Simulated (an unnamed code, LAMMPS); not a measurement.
## Liquid dimethyl carbonate at 340 K (96 atoms): a reference run and its variants

Density of this cell: 1.07 g/cm³. The cell holds 96 atoms: 24 C, 24 O and 48 H. Cell: a = 10.380 Å, b = 10.380 Å, c = 10.380 Å, α = 90.0°, β = 90.0°, γ = 90.0°. 8 dimethyl carbonate placed at random, at 1.07 g/cm³; overlaps pushed apart, then 10 ps at 490 K with MMFF94 bonds, angles, torsions, charges and radii (Halgren, J. Comput. Chem. 17, 490 (1996)) in harmonic and 12-6 forms. Snapshot after 20 ps at 340 K and fixed volume.

Geometry: as built.

Reference run: Kohn-Sham DFT, PBE+D4, PAW (set soft_2), plane waves (unnamed code), cutoff 420 eV, Γ point, fermi-dirac smearing of 0.05 eV.

```
r.m.s. force component                           : 0.971 eV/Å
pressure                                         : -0.1944 GPa
gap (highest filled to lowest empty level) : 5.499 eV
SCF cycles                                       : 10
time                                             : 10 s on 4 threads of Arm Neoverse V2, shared host
```

Variants, in no order:
A. functional RPBE+D4
B. own harder PAW set (930 eV)
C. cutoff 500 eV
D. functional PBE0+D4
E. cutoff 200 eV

Q: Order the variants from the smallest to the largest r.m.s. change of the forces.

C, B, A, D, E.

| variant | Δ force, r.m.s. (meV/Å) | share of r.m.s. force (%) |
| --- | --- | --- |
| C. cutoff 500 eV | 4.11 | 0.423 |
| B. own harder PAW set (930 eV) | 10.5 | 1.08 |
| A. functional RPBE+D4 | 95.7 | 9.85 |
| D. functional PBE0+D4 | 341 | 35.1 |
| E. cutoff 200 eV | 986 | 102 |

[Logs are printed without paths, hosts, clocks, repeated set-up lines and the standing remarks that a program may print on its own settings, such as how far it seeks lower states.]

[Hosts, paths, dates, database ids (printed as entryN), source tags and the programs' standing remarks are cut or masked in the printed files.]

[The MMFF94 radii named for the starting cell were scaled by 0.96; in molecules described by MMFF94, hydrogen bound to N, O or S took a small fixed 12-6 site in their place.]
